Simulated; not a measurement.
## ZnS (F-43m): La_Zn, q = −1

One charge state (−1) of a substitutional impurity in ZnS (F-43m), run in a cell of 54 host atoms with 1 Zn taken out and 1 La put in.

Calculated with an electronic-structure code; plane-wave PAW DFT, r2SCAN; relaxation and single points of a defect supercell at fixed charge in a uniform background.

### 1. The structure

The cell holds 54 atoms: 26 Zn, 27 S and 1 La. Cell: a = 11.435 Å, b = 11.435 Å, c = 11.435 Å, α = 60.0°, β = 60.0°, γ = 60.0°. It derives from ZnS (space group F-43m). Nearest the centre at fractional (0.667, 0.333, 0.667): La47 at 0.00 Å, S22 at 2.33 Å, S40 at 2.33 Å, S24 at 2.33 Å, S28 at 2.33 Å, Zn43 at 3.81 Å, Zn35 at 3.81 Å, Zn11 at 3.81 Å. The cell carries charge −1.

The host's dielectric constants go in as inputs: 6.09 for the electrons alone, 9.21 with the ions, computed on the host (DFPT, PBEsol, on the r2SCAN cell), and a cell off the functional's own equilibrium shifts the ionic part.

The cell's shortest repeat is 11.4 Å.

### 2. Geometry, r2SCAN

Random displacements of about 0.05 Å break the site symmetry at the start, so that the relaxation can reach a distorted minimum if there is one. Forces are taken at one point at (¼, ¼, ¼). The cell holds 1 electron more than the neutral one, with a uniform background that keeps it neutral on the whole.

qm1.relax/input.yaml reads:

```yaml
crystal:
  lattice:
    - [0.0, 8.08548368, 8.08548368]
    - [8.08548368, 0.0, 8.08548368]
    - [8.08548368, 8.08548368, 0.0]
  atoms:
    - { symbol: Zn, position: [0.0, 0.0, 0.0] }
    - { symbol: S, position: [0.25, 0.25, 0.25] }
    - { symbol: Zn, position: [0.0, 0.0, 0.33333333] }
    - { symbol: S, position: [0.25, 0.25, 0.58333333] }
    - { symbol: Zn, position: [0.0, 0.0, 0.66666667] }
    - { symbol: S, position: [0.25, 0.25, 0.91666667] }
    - { symbol: Zn, position: [0.0, 0.33333333, 0.0] }
    - { symbol: S, position: [0.25, 0.58333333, 0.25] }
    - { symbol: Zn, position: [0.0, 0.33333333, 0.33333333] }
    - { symbol: S, position: [0.25, 0.58333333, 0.58333333] }
    - { symbol: Zn, position: [0.0, 0.33333333, 0.66666667] }
    - { symbol: S, position: [0.25, 0.58333333, 0.91666667] }
    - { symbol: Zn, position: [0.0, 0.66666667, 0.0] }
    - { symbol: S, position: [0.25, 0.91666667, 0.25] }
    - { symbol: Zn, position: [0.0, 0.66666667, 0.33333333] }
    - { symbol: S, position: [0.25, 0.91666667, 0.58333333] }
    - { symbol: Zn, position: [0.0, 0.66666667, 0.66666667] }
    - { symbol: S, position: [0.25, 0.91666667, 0.91666667] }
    - { symbol: Zn, position: [0.33333333, 0.0, 0.0] }
    - { symbol: S, position: [0.58333333, 0.25, 0.25] }
    - { symbol: Zn, position: [0.33333333, 0.0, 0.33333333] }
    - { symbol: S, position: [0.58333333, 0.25, 0.58333333] }
    - { symbol: Zn, position: [0.33333333, 0.0, 0.66666667] }
    - { symbol: S, position: [0.58333333, 0.25, 0.91666667] }
    - { symbol: Zn, position: [0.33333333, 0.33333333, 0.0] }
    - { symbol: S, position: [0.58333333, 0.58333333, 0.25] }
    - { symbol: Zn, position: [0.33333333, 0.33333333, 0.33333333] }
    - { symbol: S, position: [0.58333333, 0.58333333, 0.58333333] }
    - { symbol: Zn, position: [0.33333333, 0.33333333, 0.66666667] }
    - { symbol: S, position: [0.58333333, 0.58333333, 0.91666667] }
    - { symbol: Zn, position: [0.33333333, 0.66666667, 0.0] }
    - { symbol: S, position: [0.58333333, 0.91666667, 0.25] }
    - { symbol: Zn, position: [0.33333333, 0.66666667, 0.33333333] }
    - { symbol: S, position: [0.58333333, 0.91666667, 0.58333333] }
    - { symbol: Zn, position: [0.33333333, 0.66666667, 0.66666667] }
    - { symbol: S, position: [0.58333333, 0.91666667, 0.91666667] }
    - { symbol: Zn, position: [0.66666667, 0.0, 0.0] }
    - { symbol: S, position: [0.91666667, 0.25, 0.25] }
    - { symbol: Zn, position: [0.66666667, 0.0, 0.33333333] }
    - { symbol: S, position: [0.91666667, 0.25, 0.58333333] }
    - { symbol: Zn, position: [0.66666667, 0.0, 0.66666667] }
    - { symbol: S, position: [0.91666667, 0.25, 0.91666667] }
    - { symbol: Zn, position: [0.66666667, 0.33333333, 0.0] }
    - { symbol: S, position: [0.91666667, 0.58333333, 0.25] }
    - { symbol: Zn, position: [0.66666667, 0.33333333, 0.33333333] }
    - { symbol: S, position: [0.91666667, 0.58333333, 0.58333333] }
    - { symbol: La, position: [0.66666667, 0.33333333, 0.66666667] }
    - { symbol: S, position: [0.91666667, 0.58333333, 0.91666667] }
    - { symbol: Zn, position: [0.66666667, 0.66666667, 0.0] }
    - { symbol: S, position: [0.91666667, 0.91666667, 0.25] }
    - { symbol: Zn, position: [0.66666667, 0.66666667, 0.33333333] }
    - { symbol: S, position: [0.91666667, 0.91666667, 0.58333333] }
    - { symbol: Zn, position: [0.66666667, 0.66666667, 0.66666667] }
    - { symbol: S, position: [0.91666667, 0.91666667, 0.91666667] }
  host:
    repeats: [3, 3, 3]
    atoms:
      - { symbol: Zn, position: [0.0, 0.0, 0.0] }
      - { symbol: S, position: [0.75, 0.75, 0.75] }
total_charge: -1
basis:
  ecutwfc: 500
  xc_grid: 2
hamiltonian:
  xc: r2scan
  pseudopotentials: { kind: paw, paw: { folder: soft_1 } }
kpoints:
  mp_grid: { grid: [1, 1, 1], shift: [0.25, 0.25, 0.25] }
scf:
  occupations: { method: fixed }
  max_iter: 100
output:
  forces: true
  charged_corrections:
    epsilon: 6.09
    static_epsilon: 9.21
    defect_position: [0.666667, 0.333333, 0.666667]
relax:
  f_tol: 0.02
  max_steps: 80
  random_displacement: { amplitude: 0.05, seed: 4903 }
checkpoint:
  write: "../qm1.relax.run"
  compress: false
  write_wavefunctions: true
  write_every: 100000
```

The run is started by

```sh
$ dft run input.yaml --threads 8 --pin off --max-ram 15073MiB --backend cpu --events-out ev --progress --plain --runs-dir out
```

Numbers of over 12 decimals in the logs are rounded to 6 here.

The program printed:

```text
[... repeated set-up lines and file paths are left out, and long positions are rounded to six places ...]
Engine: dft, aarch64-unknown-linux-gnu
Pseudopotentials: kind: paw
Pseudopotential: Zn, paw, valence charge 12, recommended cutoff 500 eV (meta_gga), soft_1/Zn.paw
Pseudopotential: S, paw, valence charge 6, recommended cutoff 500 eV (meta_gga), soft_1/S.paw
Pseudopotential: La, paw, valence charge 11, recommended cutoff 500 eV (meta_gga), soft_1/La.paw
Functional definition: r2SCAN
  parameter k0 = 0.174
  parameter k1 = 0.065
  parameter a1 = 4.9479
  exchange = r2scan_x(k0 = k0, k1 = k1, a1 = a1)
  correlation = r2scan_c
Crystal: 54 atoms, lattice volume = 1057.178 Å³
Basis set: ecut = 500 eV, 26813 PW (Γ), exchange–correlation on 180×180×180 points (8 copies of the dense FFT grid, shifted against one another)
Bands: 297, of which v1, the nominal top of the filled ones, is band 243 counted from 1 (242 counted from 0)
Symmetry: 1 space group operations
k-points: 1
Non-local potential: Zn, projectors of the file, l = 0: 2, l = 1: 2, l = 2: 3, l = 3: 1
Non-local potential: S, projectors of the file, l = 0: 2, l = 1: 2, l = 2: 1
Non-local potential: La, projectors of the file, l = 0: 3, l = 1: 2, l = 2: 2, l = 3: 3
PAW form: soft (Blöchl's): semilocal exchange-correlation on the pseudo side does not see the compensation charge
PAW frozen core: Zn, regenerated for the run's functional (the file was generated under x = pbe(κ = 0.804, μ = 0.219515), c = pbe(β = 0.066725))
PAW frozen core: S, regenerated for the run's functional (the file was generated under x = pbe(κ = 0.804, μ = 0.219515), c = pbe(β = 0.066725))
PAW frozen core: La, regenerated for the run's functional (the file was generated under x = pbe(κ = 0.804, μ = 0.219515), c = pbe(β = 0.066725))
PAW one-centre angular grid: Zn, 590 points (default); XC on 160 Gauss nodes
PAW one-centre angular grid: S, 302 points (default); XC on 160 Gauss nodes
PAW one-centre angular grid: La, 974 points (default); XC on 160 Gauss nodes
Initial density: superposition of atomic densities (chi_scale 0.1, normalization cell, long waves kept (reshape's long-wave potential 0.10 eV rms))
Initial wavefunctions: pseudopotential atomic-orbital guess
Functional: x = r2scan, c = r2scan; τ floored in thin density (d = 2e-4 eV/Å³)
SCF iter   1: F=—  HF=-117237.436148 eV  |F-HF|=—  |Δ(HF+E_count)|=         —  Δρ=6.79e-2  dr2=1.11e2  dr2_τ=1.39e0  ethr=3.10e-3  ⟨swp⟩=4.0  Hψ=1083  notcnv=0  defer=51
preconditioner: auto → Resta (q_TF=auto, 2.397 Å⁻¹)  ε∞=6.5  [insulator: Δε(μ)=0.031 eV  Ē_g=10.685 eV  n_scr=258 (ndim 8)  ℏωp=25.1 eV  f_vac=0.000  ε∞_Penn≈6.5]
SCF iter   2: F=—  HF=-117229.497593 eV  |F-HF|=—  |Δ(HF+E_count)|=    7.94e0  Δρ=3.16e-2  dr2=1.05e1  dr2_τ=1.30e0  ethr=3.10e-3  ⟨swp⟩=5.0  Hψ=795  notcnv=0  defer=50
SCF iter   3: F=—  HF=-117227.972690 eV  |F-HF|=—  |Δ(HF+E_count)|=    1.52e0  Δρ=2.08e-2  dr2=3.96e0  dr2_τ=2.56e-2  ethr=2.15e-3  ⟨swp⟩=3.0  Hψ=571  notcnv=0  defer=52
SCF iter   4: F=—  HF=-117227.505093 eV  |F-HF|=—  |Δ(HF+E_count)|=   4.68e-1  Δρ=1.25e-2  dr2=3.33e0  dr2_τ=4.05e-2  ethr=8.15e-4  ⟨swp⟩=3.0  Hψ=822  notcnv=0  defer=52
SCF iter   5: F=—  HF=-117227.129200 eV  |F-HF|=—  |Δ(HF+E_count)|=   3.76e-1  Δρ=4.05e-3  dr2=3.51e-1  dr2_τ=2.10e-3  ethr=6.84e-4  ⟨swp⟩=3.0  Hψ=825  notcnv=0  defer=51
SCF iter   6: F=—  HF=-117227.068729 eV  |F-HF|=—  |Δ(HF+E_count)|=   6.05e-2  Δρ=7.79e-4  dr2=9.41e-3  dr2_τ=3.24e-4  ethr=7.22e-5  ⟨swp⟩=4.0  Hψ=501  notcnv=0  defer=52
SCF iter   7: F=—  HF=-117227.069577 eV  |F-HF|=—  |Δ(HF+E_count)|=   8.48e-4  Δρ=3.85e-4  dr2=1.76e-3  dr2_τ=5.13e-5  ethr=1.94e-6  ⟨swp⟩=3.0  Hψ=544  notcnv=0  defer=52
SCF iter   8: F=—  HF=-117227.069767 eV  |F-HF|=—  |Δ(HF+E_count)|=   1.90e-4  Δρ=2.89e-4  dr2=4.83e-4  dr2_τ=6.71e-6  ethr=3.62e-7  ⟨swp⟩=2.0  Hψ=464  notcnv=0  defer=52
SCF iter   9: F=—  HF=-117227.069524 eV  |F-HF|=—  |Δ(HF+E_count)|=   2.42e-4  Δρ=9.12e-5  dr2=8.93e-5  dr2_τ=1.09e-6  ethr=9.93e-8  ⟨swp⟩=2.0  Hψ=459  notcnv=0  defer=52
SCF iter  10: F=-117227.069516 eV  HF=-117227.069517 eV  |F-HF|=1.36e-6  |Δ(HF+E_count)|=   7.33e-6  Δρ=1.66e-5  dr2=4.71e-6  dr2_τ=1.87e-7  ethr=2.06e-9  ⟨swp⟩=4.0  Hψ=1278  notcnv=0
SCF 1 converged in 10 iterations: F = -117227.069516 eV  dr2 = 4.71e-6
  greatest PAW one-centre occupation: 0.983 electrons in one spin orbital (limit 2), on the Zn atom at site 20 (counted from 0), in its partial waves of l = 2
relax step   1: F+E_penalty+E_count = -117227.06951559 eV  Δ(F+E_penalty+E_count) = +0.000e0 eV  max|allowed force component| = 4.113e0 eV/Å  Δτ_max = 0.0000 Å  (10 SCF iters, dr2 threshold 1.00e-5 eV, accepted)
[... the SCF cycles and remarks between the steps are left out from here to the last step ...]
relax step   2: F+E_penalty+E_count = -117230.00338277 eV  Δ(F+E_penalty+E_count) = -2.934e0 eV  max|allowed force component| = 1.618e0 eV/Å  Δτ_max = 0.1949 Å  (7 SCF iters, dr2 threshold 1.00e-4 eV, accepted)
relax step   3: F+E_penalty+E_count = -117230.93481319 eV  Δ(F+E_penalty+E_count) = -9.314e-1 eV  max|allowed force component| = 7.402e-2 eV/Å  Δτ_max = 0.1977 Å  (7 SCF iters, dr2 threshold 1.00e-4 eV, accepted)
relax step   4: F+E_penalty+E_count = -117230.94701628 eV  Δ(F+E_penalty+E_count) = -1.220e-2 eV  max|allowed force component| = 5.083e-2 eV/Å  Δτ_max = 0.0830 Å  (9 SCF iters, accepted)
relax step   5: F+E_penalty+E_count = -117230.95254356 eV  Δ(F+E_penalty+E_count) = -5.527e-3 eV  max|allowed force component| = 3.587e-2 eV/Å  Δτ_max = 0.0801 Å  (8 SCF iters, accepted)
relax step   6: F+E_penalty+E_count = -117230.95492022 eV  Δ(F+E_penalty+E_count) = -2.377e-3 eV  max|allowed force component| = 6.352e-2 eV/Å  Δτ_max = 0.1659 Å  (8 SCF iters, dr2 threshold 6.07e-7 eV, accepted)
relax step   7: F+E_penalty+E_count = -117230.95849769 eV  Δ(F+E_penalty+E_count) = -3.577e-3 eV  max|allowed force component| = 1.070e-2 eV/Å  Δτ_max = 0.0590 Å  (7 SCF iters, dr2 threshold 2.01e-6 eV, accepted)
iter 1 solved again at ethr=1.44e-10 eV; its pass at ethr=3.10e-3 eV (dr2=6.98e-7 eV) is discarded
SCF iter   1: F=—  HF=-117230.958498 eV  |F-HF|=—  |Δ(HF+E_count)|=         —  Δρ=8.23e-6  dr2=6.97e-7  dr2_τ=1.30e-8  ethr=1.44e-10  ⟨swp⟩=1.0  Hψ=751  notcnv=0  defer=47
SCF iter   2: F=—  HF=-117230.958498 eV  |F-HF|=—  |Δ(HF+E_count)|=   1.21e-7  Δρ=4.62e-6  dr2=2.76e-7  dr2_τ=4.77e-9  ethr=1.43e-10  ⟨swp⟩=2.0  Hψ=490  notcnv=0  defer=47
SCF iter   3: F=—  HF=-117230.958498 eV  |F-HF|=—  |Δ(HF+E_count)|=   1.42e-7  Δρ=3.69e-6  dr2=1.01e-7  dr2_τ=1.23e-9  ethr=5.68e-11  ⟨swp⟩=2.0  Hψ=493  notcnv=0  defer=47
SCF iter   4: F=-117230.958498 eV  HF=-117230.958498 eV  |F-HF|=1.82e-9  |Δ(HF+E_count)|=   2.11e-8  Δρ=7.97e-7  dr2=8.84e-9  dr2_τ=8.75e-11  ethr=2.06e-11  ⟨swp⟩=5.0  Hψ=1003  notcnv=0
SCF 8 converged in 4 iterations: F = -117230.958498 eV  dr2 = 8.84e-9
relax step   8: F+E_penalty+E_count = -117230.95849787 eV  Δ(F+E_penalty+E_count) = -1.826e-7 eV  max|allowed force component| = 1.067e-2 eV/Å  Δτ_max = 0.0000 Å  (4 SCF iters, accepted)
NSCF: frozen V_eff on 1 k-points
the band table was solved once a step of the walk had ended and its energy, with any forces and stress, was formed, with the checks that follow a solve (1343 applications of the Hamiltonian). They found nothing against the state; [...]
iter 1 solved again at ethr=1.81e-12 eV; its pass at ethr=3.10e-3 eV (dr2=8.81e-9 eV) is discarded
SCF iter   1: F=—  HF=-117230.958498 eV  |F-HF|=—  |Δ(HF+E_count)|=         —  Δρ=7.99e-7  dr2=8.87e-9  dr2_τ=8.74e-11  ethr=1.81e-12  ⟨swp⟩=2.0  Hψ=1068  notcnv=0
SCF iter   2: F=-117230.958498 eV  HF=-117230.958498 eV  |F-HF|=1.75e-10  |Δ(HF+E_count)|=  3.20e-10  Δρ=4.19e-7  dr2=3.51e-9  dr2_τ=2.60e-11  ethr=1.81e-12  ⟨swp⟩=3.0  Hψ=756  notcnv=0
SCF 9 converged in 2 iterations: F = -117230.958498 eV  dr2 = 3.51e-9
NSCF: frozen V_eff on 1 k-points
the band table was solved once a step of the walk had ended and its energy, with any forces and stress, was formed, with the checks that follow a solve (916 applications of the Hamiltonian). They found nothing against the state; [...]
SCF converged after 2 iterations
Free energy (F): -117230.958498 eV
Harris-Foulkes:  -117230.958498 eV  (|F-HF|=1.75e-10)
Internal energy: -117230.958498 eV  (E = F + TS)
E sigma→0 (E₀):  -117230.958498 eV
Fermi energy:    8.941745 eV
--- Per-component energies (eV) ---
  E_band       = 20.847176
  E_kinetic    = 6880.809636
  E_local      = -59576.170663  (includes V_loc(G=0)·N_el)
  E_nonlocal   = 22508.188873
  E_hartree    = 22816.809289
  E_xc         = -4240.289765
  E_vxc        = -3925.610419  (∫ρ·V_xc dr)
  E_paw        = -71925.079805  (= ΣΔE_a)
  E_vpaw       = -11691.125562  (= ΣTr[D̂ρ^β])
  E_aug_tail   = 0.001848  (compensation charges beyond the density's cutoff)
  E_vtau       = 191.135790  (kinetic-family band-sum trace: ∫τ·v_τ [+ j·A + Jᵃ·Aᵃ] dr)
  E_ewald      = -33687.584394
  E_core_change = -7.643517  (= ΣΔE_core)
  E_smearing   = -0.000000  (= −TS)
  E_closure    = 0.000000  (closes the sum)
  E_deformation_potential = -12.347464  (in the stress; not in F)
  Σ components = -117230.958498   (vs F -117230.958498, Δ=0.00e0)
--- Forces (eV/Å), atoms counted from 1 ---
  atom   1  Zn     0.00401200     0.00332249     0.00439286
  atom   2  S     -0.00358645     0.00264232     0.00019286
  [... 8 atoms left out ...]
  atom  11  Zn     0.00701679    -0.00415374    -0.00055277
  [... 10 atoms left out ...]
  atom  22  S      0.00086738     0.00184714     0.00023845
  [... 1 atom left out ...]
  atom  24  S     -0.00273183    -0.00167806     0.00358166
  atom  25  Zn     0.01037299    -0.00060447    -0.00317093
  [... 2 atoms left out ...]
  atom  28  S     -0.00255347     0.00082040    -0.00452122
  [... 6 atoms left out ...]
  atom  35  Zn     0.00949066    -0.00006133     0.00018842
  [... 4 atoms left out ...]
  atom  40  S     -0.00112900    -0.00342609    -0.00511966
  [... 2 atoms left out ...]
  atom  43  Zn    -0.00170202    -0.00645375     0.00474369
  [... 3 atoms left out ...]
  atom  47  La    -0.00028357    -0.00025427     0.00198956
  [... 5 atoms left out ...]
  atom  53  Zn     0.00110023     0.00241538     0.00206818
  [... 1 atom left out ...]
  max |Σ_I F_I| component: 2.25e-3 eV/Å
--- Charged-cell corrections in eV (Makov–Payne, q = -1.000 e, ε = 9.210) ---
  F (periodic)     = -117230.958498  (uncorrected; the corrections below are reported, never added to it)
  E_corr1          = +0.221642  (monopole, q²α_M/2εL)
  F Makov-Payne    = -117230.736856  (F + E_corr1; no measured alignment; for a localised charge, not one spread in a band: unchecked)
  no potential alignment in this run, which stands beside a crystal: run the host's input off dft write-host-input, and read the two finished runs by dft place-levels (neither reads a slab, a wire or a sheet, whose cell leaves a vacuum)
--- Band table (eV) ---
  k-point 0: bands = ["-26.2290", "-10.1056", "-10.1039", "-9.9575", [... 289 left out ...] "12.8629", "12.8637", "12.9303", "12.9308"]
--- Relaxed structure (8 steps of the walk, 8 accepted, 0 SCFs on fresh bases) ---
  F+E_penalty+E_count = -117230.95849787 eV   max|allowed force component| = 1.067e-2 eV/Å
  atoms:
    - { symbol: Zn, position: [-4.6069760420889595e-5, -0.003274, -5.7648967718631344e-5] }
    - { symbol: S, position: [0.250458, 0.249285, 0.250561] }
    [... 8 atoms left out ...]
    - { symbol: Zn, position: [0.013539, 0.331284, 0.665994] }
    [... 10 atoms left out ...]
    - { symbol: S, position: [0.583991, 0.249380, 0.584042] }
    [... 1 atom left out ...]
    - { symbol: S, position: [0.566122, 0.231487, 0.966174] }
    - { symbol: Zn, position: [0.322952, 0.333432, 0.004020] }
    [... 2 atoms left out ...]
    - { symbol: S, position: [0.566272, 0.631110, 0.566232] }
    [... 6 atoms left out ...]
    - { symbol: Zn, position: [0.322953, 0.669584, 0.667840] }
    [... 4 atoms left out ...]
    - { symbol: S, position: [0.965759, 0.231681, 0.566211] }
    [... 2 atoms left out ...]
    - { symbol: Zn, position: [0.666047, 0.331302, 0.013623] }
    [... 3 atoms left out ...]
    - { symbol: La, position: [0.682754, 0.348089, 0.683220] }
    [... 5 atoms left out ...]
    - { symbol: Zn, position: [0.665966, 0.678772, 0.666028] }
    [... 1 atom left out ...]
```

It took 2 min on 8 threads of Arm Neoverse V2, shared host; peak memory 3 GiB.

Step by step:

```csv
step,energy less that of the first step (eV),largest force component (eV/Å)
1,0.0000,4.1132
2,-2.9339,1.6182
3,-3.8653,0.0740
4,-3.8775,0.0508
5,-3.8830,0.0359
6,-3.8854,0.0635
7,-3.8890,0.0107
8,-3.8890,0.0107
```

The atoms that moved most (Å, from the sites as typed, ahead of the random displacement, the mean shift of all atoms taken out):

```csv
atom,dx,dy,dz,length
S24,0.251,0.252,-0.288,0.457
S40,-0.286,0.249,0.250,0.454
S28,0.249,-0.286,0.249,0.454
La47,0.254,0.254,0.250,0.438
Zn43,0.094,0.096,-0.020,0.136
Zn11,-0.021,0.095,0.094,0.135
Zn53,0.093,-0.020,0.093,0.134
Zn9,-0.084,-0.061,0.034,0.109
```

The largest force component ends at 0.0107 eV/Å, within the tolerance of 0.02 eV/Å. The energy fell by 3.89 eV, counted from the randomly displaced start.

Neighbours of La47 at the end:

```
atom  distance (Å)
 S24         2.678
 S40         2.679
 S28         2.679
 S22         2.770
Zn43         3.597
Zn53         3.597
Zn11         3.598
Zn25         3.923
Zn37         3.924
 Zn5         3.927
Zn35         3.927
 Zn9         3.929
Zn51         3.930
```

(Continued in part 2 of 2.)

[Logs are printed without paths, hosts, clocks, repeated set-up lines and the standing remarks that a program may print on its own settings, such as how far it seeks lower states.]

[Hosts, paths, dates, database ids (printed as entryN), source tags and the programs' standing remarks are cut or masked in the printed files.]

[A defect's name tells the site on which it was built; relaxed atoms can leave that site.]

[For some hosts the program warned that the k-mesh of the response run may be too coarse for force constants and the static dielectric constant; such warnings are not shown here.]
